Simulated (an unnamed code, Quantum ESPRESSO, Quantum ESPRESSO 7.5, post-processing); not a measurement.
# Ta(100), 7 layers: vacuum level and surface dipole

How much energy does it take to lift an electron out of Ta(100), 7 layers, and how far do the settings matter?

Program: Quantum ESPRESSO 7.5. Level of theory: plane-wave DFT, PBE, GBRV ultrasoft pseudopotentials (geometry and cross-check by the unnamed code with PAW datasets; geometry under PBE). Results are calculated unless marked as measured.

**Measured values to reproduce.**

For Ta (clean (100) face), “Anisotropic work function of elemental crystals” (2019, arxiv:1902.07811) quotes earlier work: work function (clean (100) face) 4.1 eV.

Report form: the programs' logs are mostly left out.

## 1. Starting point

The cell holds 7 atoms: 7 Ta. Its edges and angles: a = 3.310 Å, b = 3.310 Å, c = 25.930 Å, α = 90.0°, β = 90.0°, γ = 90.0°. It derives from Ta. Vacuum lies along c.

## 2. Geometry from the unnamed code

The geometry comes first, from a plane-wave PAW code, so that the later runs on this slab share one structure.

Input file input.yaml:

```yaml
crystal:
  lattice:
    - [3.31, 0.0, 0.0]
    - [0.0, 3.31, 0.0]
    - [0.0, 0.0, 25.93]
  atoms:
    - { symbol: Ta, position: [0.0, 0.0, 0.3085229464] }
    - { symbol: Ta, position: [0.5, 0.5, 0.3723486309] }
    - { symbol: Ta, position: [0.0, 0.0, 0.4361743155] }
    - { symbol: Ta, position: [0.5, 0.5, 0.5] }
    - { symbol: Ta, position: [0.0, 0.0, 0.5638256845] }
    - { symbol: Ta, position: [0.5, 0.5, 0.6276513691] }
    - { symbol: Ta, position: [0.0, 0.0, 0.6914770536] }
kpoints:
  mp_grid: { grid: [8, 8, 1] }
hamiltonian:
  xc: pbe
scf:
  occupations: { method: fermi_dirac, width: 0.1 }
  convergence: { dr2_threshold: 1.0e-08 }
efield:
  axis: 3
  dipole_correction: true
  ramp_position: 0.97
  ramp_width: 0.04
relax:
  f_tol: 0.01
  constraints: [{ sites: [2, 3, 4] }]
output:
  write_potential: true
  write_density: true
  volumetric_format: npy
```

On the command line:

```
dft run input.yaml --threads 4 --pin off --max-ram 8192MiB --backend cpu --events-out ev --progress --plain --runs-dir out
```

Elapsed: 23 s, on 4 threads of Arm Neoverse V2, shared host; peak memory 0.69 GiB; 88 s of CPU time.

Relaxation path:

```tsv
step	energy less that of the first step (eV)	largest force component (eV/Å)
1	0.0000	1.1824
2	-0.0894	1.3648
3	-0.2311	0.2376
4	-0.2379	0.0662
5	-0.2390	0.0066
```

The atoms that moved most (Å):

```tsv
atom	dx	dy	dz	length
Ta1	0.000	0.000	0.165	0.165
Ta7	0.000	0.000	-0.165	0.165
Ta6	0.000	0.000	0.026	0.026
Ta2	0.000	0.000	-0.026	0.026
```

The relaxation lowers the energy by 34 meV an atom. Held were the atoms numbered 3, 4 and 5; the forces quoted are those on the free ones.

This step gave:

| Quantity | Value |
| --- | --- |
| free energy | -69522.3768 eV |
| energy at zero smearing | -69522.2493 eV |
| smearing term TS | 0.2551 eV |
| Fermi energy | 6.377 eV |
| symmetry operations | 8 |
| work function of the upper face | 3.820 eV |
| work function of the lower face | 3.820 eV |
| dipole along the normal | -2.24e-7 e·Å |

## 3. SCF with pw.x

One self-consistent run gives the Fermi level and the density from which pp.x builds the potential.

Level of this step: plane-wave DFT, PBE, GBRV ultrasoft pseudopotentials (Quantum ESPRESSO 7.5).

Input file scf.in:

```
&control
  prefix = 'scf'
  outdir = './out'
  pseudo_dir = './pseudo'
  calculation = 'scf'
  tprnfor = .true.
/
&system
  ibrav = 0
  nat = 7
  ntyp = 1
  ecutwfc = 40
  ecutrho = 200
  occupations = 'smearing'
  smearing = 'mv'
  degauss = 0.02
/
&electrons
  conv_thr = 1e-07
  mixing_beta = 0.4
  electron_maxstep = 120
  mixing_mode = 'local-TF'
/
ATOMIC_SPECIES
  Ta  180.9479  ta_pbe_v1.uspp.F.UPF
CELL_PARAMETERS angstrom
  3.31000000000000 0.00000000000000 0.00000000000000
  0.00000000000000 3.31000000000000 0.00000000000000
  0.00000000000000 0.00000000000000 25.93000000000000
ATOMIC_POSITIONS crystal
  Ta  -0.000000000000 0.000000000000 0.314882377398
  Ta  0.500000000000 0.500000000000 0.371354367805
  Ta  0.000000000000 0.000000000000 0.436174315500
  Ta  0.500000000000 0.500000000000 0.500000000000
  Ta  0.000000000000 0.000000000000 0.563825684500
  Ta  0.500000000000 0.500000000000 0.628645638706
  Ta  0.000000000000 0.000000000000 0.685117625604
K_POINTS automatic
  8 8 1 0 0 0
```

On the command line:

```
OMP_NUM_THREADS=1 mpirun -n 4 pw.x -nk 4 -in scf.in > scf.out
```

Numbers from this step:

```
free energy  : -13509.0525 eV
Fermi energy : 6.368 eV
```

The run needed 24 iterations to bring the estimated error under 1e-07 Ry; the largest force on any atom, held or free, is 0.30 eV/Å.

## 4. Electrostatic potential

plot_num = 11 writes the bare and Hartree potential. It leaves out exchange and correlation, which fade slowly, so it flattens close to the surface.

Input file pot.in:

```
&inputpp
  prefix = 'scf'
  outdir = './out'
  filplot = 'pot.dat'
  plot_num = 11
/
```

On the command line:

```
OMP_NUM_THREADS=1 mpirun -n 4 pp.x -in pot.in > pot.out
```

This step gave:

| Property | Result |
| --- | --- |
| work function of the upper face | 3.817 eV |
| slope of the potential above | 0.001447 eV/Å |
| upper vacuum line continued to the top atoms, over the Fermi level | 3.810 eV |
| work function of the lower face | 3.818 eV |
| slope of the potential below | -0.001018 eV/Å |
| lower vacuum line continued to the bottom atoms, over the Fermi level | 3.812 eV |

The potential energy, planar mean oscillates, so the rows of the table below give means over windows of 1.61 Å about each position, cut where the curve ends. Its maxima inside the range that stand out by 2 % of the span (Å: eV): 9.7: -4.98, 11.3: -4.86, 13.0: -4.72, 14.6: -4.86, 16.2: -4.98. Its minima: 8.9: -7.84, 10.5: -5.89, 12.1: -6.05, 13.8: -6.05, 15.4: -5.89, 17.1: -7.84.

Electrostatic potential energy of an electron; zero at the Fermi level. The potential energy, planar mean by z; means over each step:

z (Å), potential energy, planar mean (eV) and a bar from the least value:
```
     0.81       3.82 ##############################
     2.42       3.82 ##############################
     4.02       3.81 ##############################
     5.63       3.52 #############################
     7.24      -1.47 ##############
     8.85      -6.42 
    10.46      -5.38 ###
    12.07      -5.42 ###
    13.68      -5.40 ###
    15.29      -5.37 ###
    16.90      -6.38 
    18.51      -2.31 ############
    20.12       3.39 #############################
    21.73       3.80 ##############################
    23.34       3.82 ##############################
    24.95       3.82 ##############################
```

Electrostatic potential energy in the ca plane at fractional y = 0.000, with atoms of Ta within 0.2 Å of it. With pseudopotentials it is smooth inside the atoms' cores, unlike the true potential.

Ten even steps from '0' (-18 eV) to '9' (4 eV), each cell a mean:
```
74025304873045115873035205861044015899999999
85200026885100037986100037874000037899999999
87532368887533478988532468887422468999999999
98877788888877889998877888888877789999999999
99888888889888899899988898888888889999999999
98755578888755688998755678888655678999999999
86300037886310157987310147885200157899999999
74002104874022016884013116872022026899999999
73037403772067205873057304861166105899999999
```
Columns run along c (16.0 Å, from fractional 0.26 to 0.88 of the cell; values clipped at the 3rd and 97th percentile), rows up along a (3.3 Å). Atoms in or near the plane, at fractional coordinates: Ta at (0.31, 0.00), Ta at (0.44, 0.00), Ta at (0.56, 0.00), Ta at (0.69, 0.00).

The vacuum is flat to 1.4 meV/Å, so its level is well defined. Inside the slab the curve depends on the local part of the pseudopotentials; only the vacuum level has a meaning of its own.

## 5. Macroscopic average

A running mean over one period damps the atomic wiggles and leaves the mean of this pseudopotential's potential.

Input file avg.in:

```
1
pot.dat
1.0
627
3
3.1274967363
```

On the command line:

```
OMP_NUM_THREADS=1 average.x < avg.in > avg.out
```

This step gave:

```
average.x's running mean inside the slab, on the run's own zero                  : 0.9568 eV
mean potential by an exact Fourier window inside the slab, on the run's own zero : 0.9534 eV
```

Electrostatic potential energy of an electron; zero at the Fermi level; window 1.6550 Å. Table of potential energy by z:

```tsv
z (Å)	planar mean (eV)	running mean (eV)
0.0	3.82	3.82
0.5	3.82	3.82
1.0	3.82	3.82
1.5	3.82	3.82
2.0	3.82	3.82
2.5	3.82	3.82
3.0	3.82	3.82
3.5	3.82	3.81
4.0	3.81	3.81
4.5	3.80	3.79
5.0	3.77	3.74
5.5	3.67	3.59
6.0	3.40	3.16
6.5	2.65	2.00
7.0	0.539	-0.253
7.5	-3.72	-2.70
8.0	-5.20	-5.06
8.5	-6.57	-6.31
9.0	-7.61	-6.36
9.5	-5.30	-6.07
10.0	-5.23	-5.54
10.5	-5.89	-5.37
11.0	-5.19	-5.37
11.5	-5.02	-5.42
12.0	-5.95	-5.41
12.5	-5.44	-5.36
13.0	-4.71	-5.34
13.5	-5.59	-5.37
14.0	-5.83	-5.41
14.5	-4.93	-5.42
15.0	-5.32	-5.37
15.5	-5.87	-5.37
16.0	-5.13	-5.60
16.5	-5.52	-6.14
17.0	-7.78	-6.37
17.5	-6.26	-6.24
18.0	-5.14	-4.76
18.5	-3.20	-2.37
19.0	0.975	0.0942
19.5	2.80	2.24
20.0	3.46	3.25
20.5	3.69	3.62
21.0	3.77	3.75
21.5	3.80	3.79
22.0	3.81	3.81
22.5	3.82	3.81
23.0	3.82	3.82
23.5	3.82	3.82
24.0	3.82	3.82
24.5	3.82	3.82
25.0	3.82	3.82
25.5	3.82	3.82
```

Where the running mean is not flat inside, average.x's window, rounded to the grid, doesn't match the spacings there.

## 6. Density by pp.x

plot_num = 0 writes the valence density.

Input file rho.in:

```
&inputpp
  prefix = 'scf'
  outdir = './out'
  filplot = 'rho.dat'
  plot_num = 0
/
```

On the command line:

```
OMP_NUM_THREADS=1 mpirun -n 4 pp.x -in rho.in > rho.out
```

This step gave:

```
electrons by integration : 91.00 e
```

The valence density, planar mean oscillates, so the rows of the table below give means over windows of 1 Å about each position, cut where the curve ends. Its maxima inside the range that stand out by 2 % of the span (Å: e/Å³): 8.4: 0.910, 9.3: 0.926, 9.9: 0.900, 11.1: 0.892, 11.5: 0.893, 12.7: 0.892, 13.3: 0.892, 14.4: 0.893, 14.9: 0.892, 16.0: 0.900, 16.6: 0.926, 17.5: 0.910. Its minima: 8.9: 0.582, 9.7: 0.864, 10.5: 0.410, 11.3: 0.842, 12.1: 0.429, 13.0: 0.852, 13.8: 0.429, 14.6: 0.842, 15.4: 0.410, 16.2: 0.864, 17.1: 0.582.

Mean over planes. Valence density, planar mean against z; means over each step:

```tsv
z (Å)	valence density, planar mean (e/Å³)
3	2.4e-5
4	1.9e-4
5	0.00149
6	0.0118
7	0.112
8	0.773
9	0.760
10	0.728
11	0.744
12	0.627
13	0.841
14	0.639
15	0.712
16	0.761
17	0.759
18	0.732
19	0.0928
20	0.0102
21	0.00128
22	1.6e-4
23	2.1e-5
```

Valence density in the ca plane at fractional y = 0.000, with atoms of Ta within 0.2 Å of it. It is the smooth field of the valence electrons, not physical close to the nuclei.

Ten even steps from '0' (-1.6 e/Å³) to '9' (4.4 e/Å³), each cell a mean:
```
23597963333697943333697943334888832222222222
22367643333467533333467533333577432222222222
22233333333333333333333333333333322222222222
22223333333333333333333333333333222222222222
22223333333333333333333333333333222222222222
22233333333333333333333333333333322222222222
22345433333345433333345433333455332222222222
23489953333599843333599843333799632222222222
23590763333850943333760953334923942222222222
```
Columns run along c (16.0 Å, from fractional 0.26 to 0.88 of the cell), rows up along a (3.3 Å). Atoms in or near the plane, at fractional coordinates: Ta at (0.31, 0.00), Ta at (0.44, 0.00), Ta at (0.56, 0.00), Ta at (0.69, 0.00).

The density integrates to 91.000 electrons, as the 91 of the input ask.

## 7. Projections on atomic orbitals

Projections on atomic orbitals tell which layers and orbitals hold the states near the zero of energy.

Input file pdos.in:

```
&projwfc
  prefix = 'scf'
  outdir = './out'
  filpdos = 'pdos'
  Emin = -1.632
  Emax = 10.368
  DeltaE = 0.1
  ngauss = 0
  degauss = 0.01
/
```

On the command line:

```
OMP_NUM_THREADS=1 mpirun -n 4 projwfc.x -in pdos.in > pdos.out
```

Read from the output:

```
spilling of the projection : 6.00e-4
```

Projected DOS an atom over height of the atomic layer and energy from the Fermi level. Columns are the atomic layers from the bottom up.

Ten even steps from '0' (0.01 states/eV) to '9' (2.46 states/eV), each cell a mean:
```
9221229
9223229
5335335
4345434
6467646
5565655
6766676
4422244
2211122
3444443
4532354
2333332
1222221
1111111
0111110
0000000
0000000
0000000
0000000
0000000
0000000
0000000
```
Columns: height of the atomic layer (Å) from 8.16 to 17.8 (not evenly spaced); rows upwards: energy from the Fermi level (eV) from -8.00 to 1.10.

The atomic orbitals miss 0.1 % of the occupied states; for empty states the projections can miss much more.

## 8. Self-consistent run: open boundaries by the effective screening medium

Open boundaries by another road: assume_isolated = 'esm' with bc1, the slab centred on z = 0.

Input file esm.in:

```
&control
  prefix = 'esm'
  outdir = './out'
  pseudo_dir = './pseudo'
  calculation = 'scf'
  tprnfor = .true.
/
&system
  ibrav = 0
  nat = 7
  ntyp = 1
  ecutwfc = 40
  ecutrho = 200
  occupations = 'smearing'
  smearing = 'mv'
  degauss = 0.02
  assume_isolated = 'esm'
  esm_bc = 'bc1'
/
&electrons
  conv_thr = 1e-07
  mixing_beta = 0.4
  electron_maxstep = 120
  mixing_mode = 'local-TF'
/
ATOMIC_SPECIES
  Ta  180.9479  ta_pbe_v1.uspp.F.UPF
CELL_PARAMETERS angstrom
  3.31000000000000 0.00000000000000 0.00000000000000
  0.00000000000000 3.31000000000000 0.00000000000000
  0.00000000000000 0.00000000000000 25.93000000000000
ATOMIC_POSITIONS crystal
  Ta  -0.000000000000 0.000000000000 -0.185117624103
  Ta  0.500000000000 0.500000000000 -0.128645633696
  Ta  0.000000000000 0.000000000000 -0.063825686001
  Ta  0.500000000000 0.500000000000 -0.000000001501
  Ta  0.000000000000 0.000000000000 0.063825682999
  Ta  0.500000000000 0.500000000000 0.128645637205
  Ta  0.000000000000 0.000000000000 0.185117624103
K_POINTS automatic
  8 8 1 0 0 0
```

On the command line:

```
OMP_NUM_THREADS=1 mpirun -n 4 pw.x -nk 4 -in esm.in > esm.out
```

This step gave:

```
Fermi energy                                                   : -3.813 eV
vacuum line at the lower end of the cell, over the Fermi level : 3.813 eV
vacuum line at the upper end of the cell, over the Fermi level : 3.813 eV
```

Electrostatic potential energy of an electron; zero at the Fermi level. The potential energy, planar mean by z:

```tsv
z (Å)	potential energy, planar mean (eV)
-12.5	3.81
-12.0	3.81
-11.5	3.81
-11.0	3.81
-10.5	3.81
-10.0	3.81
-9.5	3.81
-9.0	3.81
-8.5	3.79
-8.0	3.76
-7.5	3.67
-7.0	3.42
-6.5	2.72
-6.0	0.775
-5.5	-3.46
-5.0	-5.17
-4.5	-6.40
-4.0	-7.69
-3.5	-5.42
-3.0	-5.19
-2.5	-5.87
-2.0	-5.26
-1.5	-4.97
-1.0	-5.90
-0.5	-5.51
0.0	-4.71
0.5	-5.51
1.0	-5.90
1.5	-4.97
2.0	-5.26
2.5	-5.87
3.0	-5.19
3.5	-5.42
4.0	-7.69
4.5	-6.40
5.0	-5.17
5.5	-3.46
6.0	0.775
6.5	2.72
7.0	3.42
7.5	3.67
8.0	3.76
8.5	3.79
9.0	3.81
9.5	3.81
10.0	3.81
10.5	3.81
11.0	3.81
11.5	3.81
12.0	3.81
12.5	3.81
```

The vacuum levels are read from the outermost 0.7 Å of the cell on either side.

The run needed 34 iterations to bring the estimated error under 1e-07 Ry; the largest force on any atom, held or free, is 0.30 eV/Å.

The upper level is 3.813 eV against 3.817 eV from the periodic run.

## 9. Ground state: PBE, SPMS norm-conserving

Next, another level on the same atoms.

Level of this step: plane-wave DFT, PBE, SPMS norm-conserving pseudopotentials (Quantum ESPRESSO 7.5).

Input file spms-pbe.in:

```
&control
  prefix = 'spms-pbe'
  outdir = './out'
  pseudo_dir = './pseudo'
  calculation = 'scf'
  tprnfor = .true.
/
&system
  ibrav = 0
  nat = 7
  ntyp = 1
  ecutwfc = 60
  ecutrho = 240
  occupations = 'smearing'
  smearing = 'mv'
  degauss = 0.02
/
&electrons
  conv_thr = 1e-07
  mixing_beta = 0.4
  electron_maxstep = 120
  mixing_mode = 'local-TF'
/
ATOMIC_SPECIES
  Ta  180.9479  73_Ta_13_2.2_2.6_pbe_n_v1.0.upf
CELL_PARAMETERS angstrom
  3.31000000000000 0.00000000000000 0.00000000000000
  0.00000000000000 3.31000000000000 0.00000000000000
  0.00000000000000 0.00000000000000 25.93000000000000
ATOMIC_POSITIONS crystal
  Ta  -0.000000000000 0.000000000000 0.314882377398
  Ta  0.500000000000 0.500000000000 0.371354367805
  Ta  0.000000000000 0.000000000000 0.436174315500
  Ta  0.500000000000 0.500000000000 0.500000000000
  Ta  0.000000000000 0.000000000000 0.563825684500
  Ta  0.500000000000 0.500000000000 0.628645638706
  Ta  0.000000000000 0.000000000000 0.685117625604
K_POINTS automatic
  8 8 1 0 0 0
```

On the command line:

```
OMP_NUM_THREADS=1 mpirun -n 4 pw.x -nk 4 -in spms-pbe.in > spms-pbe.out
```

Numbers from this step:

```
free energy  : -12475.0938 eV
Fermi energy : 6.213 eV
```

## 10. Potential by pp.x

Input file spms-pbe.pot.in:

```
&inputpp
  prefix = 'spms-pbe'
  outdir = './out'
  filplot = 'spms-pbe.pot.dat'
  plot_num = 11
/
```

On the command line:

```
OMP_NUM_THREADS=1 mpirun -n 4 pp.x -in spms-pbe.pot.in > spms-pbe.pot.out
```

Read from the output:

```
work function of the upper face                                       : 3.804 eV
slope of the potential above                                          : 0.001242 eV/Å
upper vacuum line continued to the top atoms, over the Fermi level    : 3.797 eV
work function of the lower face                                       : 3.804 eV
slope of the potential below                                          : -8.83e-4 eV/Å
lower vacuum line continued to the bottom atoms, over the Fermi level : 3.799 eV
```

The upper face goes from 3.817 eV (PBE, GBRV) to 3.804 eV, a change of -0.014 eV, a small one, from the pseudopotentials and their cutoffs.

## 11. SCF with pw.x: PBEsol, PseudoDojo norm-conserving

Level of this step: plane-wave DFT, PBEsol, PseudoDojo norm-conserving pseudopotentials (Quantum ESPRESSO 7.5).

dojo-pbesol.in is the input of step 9 with these lines changed:

```diff
@@ -1,3 +1,3 @@
 &control
-  prefix = 'spms-pbe'
+  prefix = 'dojo-pbesol'
   outdir = './out'
@@ -11,4 +11,4 @@
   ntyp = 1
-  ecutwfc = 60
-  ecutrho = 240
+  ecutwfc = 50
+  ecutrho = 200
   occupations = 'smearing'
@@ -24,3 +24,3 @@
 ATOMIC_SPECIES
-  Ta  180.9479  73_Ta_13_2.2_2.6_pbe_n_v1.0.upf
+  Ta  180.9479  Ta.dojo-sr-pbesol-0.4.1-standard.upf
 CELL_PARAMETERS angstrom
```

On the command line:

```
OMP_NUM_THREADS=1 mpirun -n 4 pw.x -nk 4 -in dojo-pbesol.in > dojo-pbesol.out
```

Numbers from this step:

| Quantity | Value |
| --- | --- |
| free energy | -12392.8008 eV |
| Fermi energy | 6.176 eV |

## 12. Electrostatic potential

Input file dojo-pbesol.pot.in:

```
&inputpp
  prefix = 'dojo-pbesol'
  outdir = './out'
  filplot = 'dojo-pbesol.pot.dat'
  plot_num = 11
/
```

On the command line:

```
OMP_NUM_THREADS=1 mpirun -n 4 pp.x -in dojo-pbesol.pot.in > dojo-pbesol.pot.out
```

Read from the output:

| Item | Value |
| --- | --- |
| work function of the upper face | 3.884 eV |
| slope of the potential above | 0.001009 eV/Å |
| upper vacuum line continued to the top atoms, over the Fermi level | 3.878 eV |
| work function of the lower face | 3.884 eV |
| slope of the potential below | -6.94e-4 eV/Å |
| lower vacuum line continued to the bottom atoms, over the Fermi level | 3.880 eV |

The upper face goes from 3.817 eV (PBE, GBRV) to 3.884 eV, a change of +0.066 eV.

## 13. SCF with pw.x: LDA, GBRV ultrasoft

Level of this step: plane-wave DFT, LDA, GBRV ultrasoft pseudopotentials (Quantum ESPRESSO 7.5).

gbrv-lda.in is the input of step 11 with these lines changed:

```diff
@@ -1,3 +1,3 @@
 &control
-  prefix = 'dojo-pbesol'
+  prefix = 'gbrv-lda'
   outdir = './out'
@@ -11,3 +11,3 @@
   ntyp = 1
-  ecutwfc = 50
+  ecutwfc = 40
   ecutrho = 200
@@ -24,3 +24,3 @@
 ATOMIC_SPECIES
-  Ta  180.9479  Ta.dojo-sr-pbesol-0.4.1-standard.upf
+  Ta  180.9479  ta_lda_v1.uspp.F.UPF
 CELL_PARAMETERS angstrom
```

On the command line:

```
OMP_NUM_THREADS=1 mpirun -n 4 pw.x -nk 4 -in gbrv-lda.in > gbrv-lda.out
```

Numbers from this step:

| Property | Result |
| --- | --- |
| free energy | -13512.1527 eV |
| Fermi energy | 6.076 eV |

## 14. Electrostatic potential

Input file gbrv-lda.pot.in:

```
&inputpp
  prefix = 'gbrv-lda'
  outdir = './out'
  filplot = 'gbrv-lda.pot.dat'
  plot_num = 11
/
```

On the command line:

```
OMP_NUM_THREADS=1 mpirun -n 4 pp.x -in gbrv-lda.pot.in > gbrv-lda.pot.out
```

Read from the output:

* work function of the upper face: 4.063 eV
* slope of the potential above: 0.001074 eV/Å
* upper vacuum line continued to the top atoms, over the Fermi level: 4.057 eV
* work function of the lower face: 4.063 eV
* slope of the potential below: -7.53e-4 eV/Å
* lower vacuum line continued to the bottom atoms, over the Fermi level: 4.059 eV

The upper face goes from 3.817 eV (PBE, GBRV) to 4.063 eV, a change of +0.246 eV.

## 15. All levels side by side

All levels:

```tsv
level	upper face (eV)	lower face (eV)	dipole (e Å)	CPU time (s)
QE PBE GBRV, periodic	3.817	3.818	-	-
QE PBE GBRV, ESM bc1	3.813	3.813	-	-
QE PBE SPMS norm-conserving, periodic	3.804	3.804	-	-
QE PBEsol PseudoDojo norm-conserving, periodic	3.884	3.884	-	-
QE LDA GBRV ultrasoft, periodic	4.063	4.063	-	-
unnamed-code PBE PAW, sawtooth (time of the whole relaxation)	3.82	3.82	-2.24e-7	88.35
```

The times are CPU seconds on a shared host.

(Part 1 of 2 ends here.)

[Logs are printed without paths, hosts, clocks, repeated set-up lines and the standing remarks that a program may print on its own settings, such as how far it seeks lower states.]

[Hosts, paths, dates, database ids (printed as entryN), source tags and the programs' standing remarks are cut or masked in the printed files.]

[Maps of the electrostatic potential energy from the unnamed code leave out the sawtooth potential of an applied field or a dipole correction, so their vacuum need not be flat; planar profiles and work functions include it.]
